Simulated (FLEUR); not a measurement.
# GdS: one coupling from two orders, and a test

Aim: get Heisenberg couplings of GdS from the energies of collinear orders, with pencil and paper, and test them on an order left out of the fit.

Method: PBE with U = 6 eV on Gd f; all-electron FLAPW, Dirac cores, scalar-relativistic bands, in FLEUR MaX-R8.1.

## 1. The starting structure

The structure is cubic, space group Fm-3m (No. 225). The conventional cell has a = 5.591 Å, b = 5.591 Å, c = 5.591 Å, α = 90.00°, β = 90.00°, γ = 90.00°. Gd has 6 S at 2.80 Å nearest. Nearest to S lie 6 Gd at 2.80 Å. Farther neighbours and most contacts between anions are not listed.

The cell comes from a database of computed structures and need not be the stable phase.

## 2. The parallel order

All energies count from this run. A Hubbard U acts on the open shell, since semilocal functionals spread its electrons too much.

The file n_mmp_mat seeds the f occupations with whole cubic orbitals by Hund's first rule, so that the U acts from the first pass. inpgen writes inp.xml from crystal.txt; cutoffs, mixing, functional, smearing and local orbitals are then set in the file. The k list default-1 (kpts.xml, not shown) is a Γ-centred 8×8×8 mesh; where the ranks do not divide the number of points, some are split in two of half the weight.

Input file inp.xml:

```
<?xml version="1.0" encoding="UTF-8" standalone="no"?>
<fleurInput fleurInputVersion="0.39">
   <comment>
      GdS
   </comment>
   <calculationSetup>
      <cutoffs Kmax="3.69" Gmax="11.1" GmaxXC="11.1" numbands="0"/>
      <scfLoop itmax="120" minDistance="0.0001" maxIterBroyd="15" imix="Anderson" alpha="0.05" precondParam="0.0" spinf="2.0" sdNocoIR="T"/>
      <coreElectrons ctail="T" frcor="F" kcrel="0" coretail_lmax="0"/>
      <xcFunctional name="pbe" relativisticCorrections="F"/>
      <magnetism jspins="2"/>
      <soc l_soc="F" theta="0.0" phi="0.0" spav="F"/>
      <expertModes spex="0" secvar="F"/>
      <geometryOptimization l_f="F" forcealpha="1.0" forcemix="BFGS" epsdisp="0.00001" epsforce="0.00001"/>
      <ldaU l_linMix="F" mixParam="0.05" spinf="1.0"/>
   </calculationSetup>
   <cell>
      <bzIntegration valenceElectrons="24.0" mode="hist" fermiSmearingEnergy="0.00183747">
         <kPointListSelection listName="default-1"/>
         <xi:include xmlns:xi="http://www.w3.org/2001/XInclude" href="kpts.xml"> </xi:include>
      </bzIntegration>
      <xi:include xmlns:xi="http://www.w3.org/2001/XInclude" href="sym.xml"> </xi:include>
      <bulkLattice scale="1.0">
         <bravaisMatrix>
            <row-1>    0.0000000000000000     5.2829153233779733     5.2829153233779733</row-1>
            <row-2>    5.2829153233779733     0.0000000000000000     5.2829153233779733</row-2>
            <row-3>    5.2829153233779733     5.2829153233779733     0.0000000000000000</row-3>
         </bravaisMatrix>
      </bulkLattice>
   </cell>
   <atomSpecies>
      <species name="Gadolinium7.000" element="Gd" atomicNumber="64">
         <mtSphere radius="2.8" gridPoints="925" logIncrement="0.014"/>
         <atomicCutoffs lmax="10" lnonsphr="8"/>
         <electronConfig flipSpins="F">
            <coreConfig>(1s1/2) (2s1/2) (2p1/2) (2p3/2) (3s1/2) (3p1/2) (3p3/2) (4s1/2) (3d3/2) (3d5/2) (4p1/2) (4p3/2) (4d3/2) (4d5/2)</coreConfig>
            <valenceConfig>(5s1/2) (5p1/2) (5p3/2) (6s1/2) (4f5/2) (4f7/2) (5d3/2) (5d5/2)</valenceConfig>
            <stateOccupation state="(4f5/2)" spinUp="2.5" spinDown="0.5"/>
            <stateOccupation state="(4f7/2)" spinUp="4.0" spinDown="0.0"/>
            <stateOccupation state="(5d3/2)" spinUp="0.4" spinDown="0.0"/>
            <stateOccupation state="(5d5/2)" spinUp="0.6" spinDown="0.0"/>
         </electronConfig>
         <energyParameters s="6" p="6" d="5" f="4"/>
         <ldaU l="3" U="6.0" J="0.0" l_amf="F"/>
         <lo type="SCLO" l="0" n="5" eDeriv="0"/>
         <lo type="SCLO" l="1" n="5" eDeriv="0"/>
      </species>
      <species name="Sulfur (S)" element="S" atomicNumber="16">
         <mtSphere radius="2.03" gridPoints="671" logIncrement="0.017"/>
         <atomicCutoffs lmax="8" lnonsphr="6"/>
         <electronConfig flipSpins="F">
            <coreConfig>(1s1/2) (2s1/2) (2p1/2) (2p3/2)</coreConfig>
            <valenceConfig>(3s1/2) (3p1/2) (3p3/2)</valenceConfig>
            <stateOccupation state="(3p1/2)" spinUp="0.666667" spinDown="0.666667"/>
            <stateOccupation state="(3p3/2)" spinUp="1.333333" spinDown="1.333333"/>
         </electronConfig>
         <energyParameters s="3" p="3" d="3" f="4"/>
      </species>
   </atomSpecies>
   <atomGroups>
      <atomGroup species="Gadolinium7.000">
         <relPos label="                   1">.0000000000 .0000000000 .0000000000</relPos>
         <force calculate="T" relaxXYZ="TTT"/>
      </atomGroup>
      <atomGroup species="Sulfur (S)">
         <relPos label="                   2">1.000/2.000 1.000/2.000 1.000/2.000</relPos>
         <force calculate="T" relaxXYZ="TTT"/>
      </atomGroup>
   </atomGroups>
   <output dos="F" band="F" slice="F">
      <bandDOS minEnergy="-.5*Htr" maxEnergy="0.5*Htr" sigma="0.015" storeEVData="T"/>
      <plotting iplot="0" polar="F">
         <plot TwoD="T" vec1="  1.0  0.0  0.0" vec2="  0.0  1.0  0.0" vec3="  0.0  0.0  1.0" zero="  0.0  0.0  0.0" file="plot"/>
      </plotting>
      <moessbauerParams electricFieldGradient="F" isomerShift="F" coreHyperfine="F" valenceHyperfine="F"/>
   </output>
</fleurInput>
```

Input file crystal.txt:

```
GdS
&input film=F cartesian=F /
0.00000000000  2.79559839630  2.79559839630
2.79559839630  0.00000000000  2.79559839630
2.79559839630  2.79559839630  0.00000000000
1.8897261246
1.0 1.0 1.0

2
64 0.00000000000  0.00000000000  0.00000000000 : 7.000
16 0.50000000000  0.50000000000  0.50000000000

&kpt div1=8 div2=8 div3=8 gamma=T /
```

The run is started by

```
$ OMP_NUM_THREADS=1 inpgen -f crystal.txt > inpgen.log  # inp.xml is then edited as shown
$ OMP_NUM_THREADS=1 mpirun -n 4 fleur_MPI > fleur.log
```

The program printed:

```text
Welcome to FLEUR        (www.flapw.de)
      MaX-Release 8.1          (www.max-centre.eu)

 ========== k-point set info ==========
 Selected k-point list: default-1
 k-point list type: mesh
 0 x 0 x 0
 Number of k points: 32

 [... set-up left out ...]
 Iteration:     1   Distance:      23.79590324 me/bohr^3
 Iteration:     2   Distance:      22.75353328 me/bohr^3
 Iteration:     3   Distance:       7.28474513 me/bohr^3
 Iteration:     4   Distance:       3.60537389 me/bohr^3
 Iteration:     5   Distance:       1.34514708 me/bohr^3
[...]
[... left out ...]
            <freeEnergy value="-11679.8967640551"/>
            <extrapolationTo0K value="-11679.8966142947"/>
         </totalEnergy>
         [... left out ...]
         <ldaUDensityMatrixConvergence>
            <distance spin="1" distance="0.000000"/>
            <distance spin="2" distance="0.000001"/>
         </ldaUDensityMatrixConvergence>
         <densityConvergence units="me/bohr^3">
            <chargeDensity spin="1" distance="0.0000401024"/>
            <chargeDensity spin="2" distance="0.0000394472"/>
            <overallChargeDensity distance="0.0000532432"/>
            <spinDensity distance="0.0000591078"/>
         </densityConvergence>
      </iteration>
```

The job ended after 14 s (4 MPI ranks of Intel Xeon Platinum 8488C (Sapphire Rapids), shared host; peak memory 0.26 GiB; 56 s of CPU time).

Spin moment in the muffin-tin sphere by atom:

```tsv
atom	spin moment in the muffin-tin sphere (μB)
Gd1	7.14
S2	-0.03
```

This step gave:

```
free energy                                                       : -317826.1822 eV
program's band gap on this mesh (in a metal only a level spacing) : 0 eV
magnetization                                                     : 7.249 μB
final state                                                       : ferromagnetic
```

After 15 cycles the largest moment stands at 7.14 μB.

## 3. The orders used for the fit

The other orders were run with the same settings, on meshes that hold the same points. Free energies are divided by the number of Gd atoms; q is in fractions of the reciprocal vectors of the first run's cell.

```tsv
order	atoms	mesh	free energy (eV)	eV per Gd	largest moment (μB)
F +	2	8×8×8	-317826.1822	-317826.1822	7.14
AF q=(0,0,1/2) +-	4	8×8×4	-635652.3984	-317826.1992	7.16
```

## 4. Counting neighbours

With E = −Σ J e_i·e_j over ordered pairs of unit vectors, turning a neighbour from parallel to opposed costs 2J a Gd atom. So an order lies 2 Σ n J over the parallel one, n being the opposed neighbours in each shell.

```tsv
shell	distance (Å)	neighbours	opposed in AF q=(0,0,1/2) +-	opposed in AF q=(0,1/2,1/2) +-
J1	3.95	12	6	8
J2	5.59	6	6	0
```

Only J1 is kept.

## 5. Solving

```
2 × 6 × J1 = -17.0 meV    (AF q=(0,0,1/2) +-)
J1 = -1.42 meV
```

## 6. The test

The couplings now give the orders that were left out:

```
2 × 8 × (-1.42) = -22.7 meV    (AF q=(0,1/2,1/2) +-)
```

The runs themselves:

```tsv
order	atoms	mesh	free energy (eV)	eV per Gd	largest moment (μB)	over the parallel order (meV)	foretold (meV)
AF q=(0,1/2,1/2) +-	4	8×4×8	-635652.3635	-317826.1817	7.11	+0.4	-22.7
```

## 7. One more shell

One try is to add the next shell, though changing moments can also cause the miss. Both differences then fix both couplings, and no order is left for a test.

```
2 × 6 × J1 + 2 × 6 × J2 = -17.0 meV    (AF q=(0,0,1/2) +-)
2 × 8 × J1 = +0.4 meV    (AF q=(0,1/2,1/2) +-)
J1 = +0.02 meV
J2 = -1.44 meV
```

## 8. Mean-field temperature

```
gain of AF q=(0,0,1/2) +- over disorder = (12 − 2 × 6) × (+0.02) + (6 − 2 × 6) × (-1.44) = 8.6 meV
T = 2 × 8.6 / (3 × 0.08617) = 67 K
```

## 9. What came out

| Property | Result |
| --- | --- |
| effective coupling of the reversed pairs, counted on J1 (Gd–Gd at 3.95 Å) | -1.42 meV |
| largest miss on the orders left out | 23 meV |
| J1 with two shells | 0.02 meV |
| J2 with two shells | -1.44 meV |
| mean-field ordering temperature | 67 K |

The model misses the order left out by 23 meV, 136 % of the largest distance from the parallel order, so it fails: these couplings alone don't describe the crystal. With the next shell added the couplings are J1 = +0.02 and J2 = -1.44 meV, untested. The largest moments of the orders differ by 0.70 % of the greatest. One difference fixes one number: it sums all reversed shells and need not be the coupling of the nearest one, even in sign. Mean field overstates the temperature of the model, and classical spins understate it for small quantum spins, by up to the factor (S+1)/S. The f shell is half filled, so the spin-only picture is fair.

[Logs and program files are shortened in this print: banners, set-up blocks, solver, clock and traceback lines can be left out without a mark of their own.]

[Logs are printed without paths, hosts, clocks, repeated set-up lines and the standing remarks that a program may print on its own settings, such as how far it seeks lower states.]

[Hosts, paths, dates, database ids (printed as entryN), source tags and the programs' standing remarks are cut or masked in the printed files.]

[Where a cell is said to come from a database of computed structures, the database is the Materials Project.]
